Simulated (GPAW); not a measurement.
A computed O K-edge spectrum of one site in a crystal of Al, O and W, with its zero at a photon energy of about 525.9 eV (raw 534.7 eV, less 8.8 eV of added terms; LDA puts this hole about 4 eV below PBE, itself good to a few eV). Method: GPAW, LDA, excited-electron core hole (neutral cell) in a small cell, dipole transitions, broadening that rises with energy, without spin-orbit coupling.

Energy from the lowest empty level; intensity scaled to a mean of 1 over the first 20 eV:

| E (eV) | intensity |
| --- | --- |
| -2.0 | 0.00 |
| -1.5 | 0.00 |
| -1.0 | 0.01 |
| -0.5 | 0.11 |
| 0.0 | 0.52 |
| 0.5 | 0.79 |
| 1.0 | 0.69 |
| 1.5 | 0.61 |
| 2.0 | 0.46 |
| 2.5 | 0.33 |
| 3.0 | 0.16 |
| 3.5 | 0.58 |
| 4.0 | 2.05 |
| 4.5 | 2.11 |
| 5.0 | 1.09 |
| 5.5 | 0.79 |
| 6.0 | 0.87 |
| 6.5 | 1.00 |
| 7.0 | 1.17 |
| 7.5 | 1.35 |
| 8.0 | 1.49 |
| 8.5 | 1.70 |
| 9.0 | 1.93 |
| 9.5 | 2.03 |
| 10.0 | 2.04 |
| 10.5 | 2.09 |
| 11.0 | 2.13 |
| 11.5 | 1.94 |
| 12.0 | 1.53 |
| 12.5 | 1.09 |
| 13.0 | 0.78 |
| 13.5 | 0.63 |
| 14.0 | 0.58 |
| 14.5 | 0.54 |
| 15.0 | 0.50 |
| 15.5 | 0.45 |
| 16.0 | 0.41 |
| 16.5 | 0.39 |
| 17.0 | 0.40 |
| 17.5 | 0.43 |
| 18.0 | 0.47 |
| 18.5 | 0.53 |
| 19.0 | 0.57 |
| 19.5 | 0.60 |
| 20.0 | 0.62 |
| 20.5 | 0.62 |
| 21.0 | 0.61 |
| 21.5 | 0.60 |
| 22.0 | 0.58 |
| 22.5 | 0.56 |
| 23.0 | 0.54 |
| 23.5 | 0.52 |
| 24.0 | 0.50 |
| 24.5 | 0.49 |
| 25.0 | 0.50 |
| 25.5 | 0.51 |
| 26.0 | 0.53 |
| 26.5 | 0.55 |
| 27.0 | 0.56 |
| 27.5 | 0.59 |
| 28.0 | 0.62 |
| 28.5 | 0.66 |
| 29.0 | 0.73 |
| 29.5 | 0.82 |
| 30.0 | 0.94 |
| 30.5 | 1.06 |
| 31.0 | 1.18 |
| 31.5 | 1.28 |
| 32.0 | 1.36 |

Question: Which coordination does this site have?

A K edge sees empty p states; the first features are O p mixed into the empty d states of the W neighbours, and the broad ones above probably into the cations' higher empty bands. It is atom 3 of AlWO4 (Cmmm), with 1 Al at 1.89 Å and 2 W at 2.01 Å (distorted trigonal planar, site symmetry m2m). Its main maxima below 24 eV lie at 0.5 eV (0.79), 4.3 eV (2.38), 10.9 eV (2.13) and 20.2 eV (0.62). A near-edge spectrum doesn't fix the structure by itself; it is matched against candidates. The primitive cell holds an odd number of electrons, so a spin-paired run has to come out metallic; that is right for a metal, but some such compounds are magnetic or distorted insulators. The crystal has 2 inequivalent O sites and not all are shown here, while a measurement adds them all. The mesh is coarse (0.30 Å⁻¹ between points), so small maxima may be mesh ripples. Lifetime broadening is put in by hand, and intensities beyond about 20 eV depend on it and on the partial waves; weight that the partial waves miss at high energy is lost. The structure is a computed Materials Project entry and may be a hypothetical form.

Measured cost of the runs behind these results (GPAW, LDA, AlWO4, cutoff 500 eV), all on 4 MPI ranks of Arm Neoverse V2, shared host:

| run | atoms | k-mesh | spectrum's k-mesh | empty bands | core hole | wall time |
| --- | --- | --- | --- | --- | --- | --- |
| SCF | 6 | 6×6×9 | – | – | – | 13 s |
| core-level spectrum | 30 | 3×3×3 | 4×3×4 | 204 | XCH | 14 min |

[Hosts, paths, dates, database ids (printed as entryN), source tags and the programs' standing remarks are cut or masked in the printed files.]

[Lists of maxima count a maximum above −3 eV only where it reaches 4 % of the highest in the window and stands out from its surroundings by 2 % of it (1.5 % where it reaches 55 %); shoulders and weaker maxima are passed over, and of the rest the first, up to two pre-edge ones and the few strongest are named.]
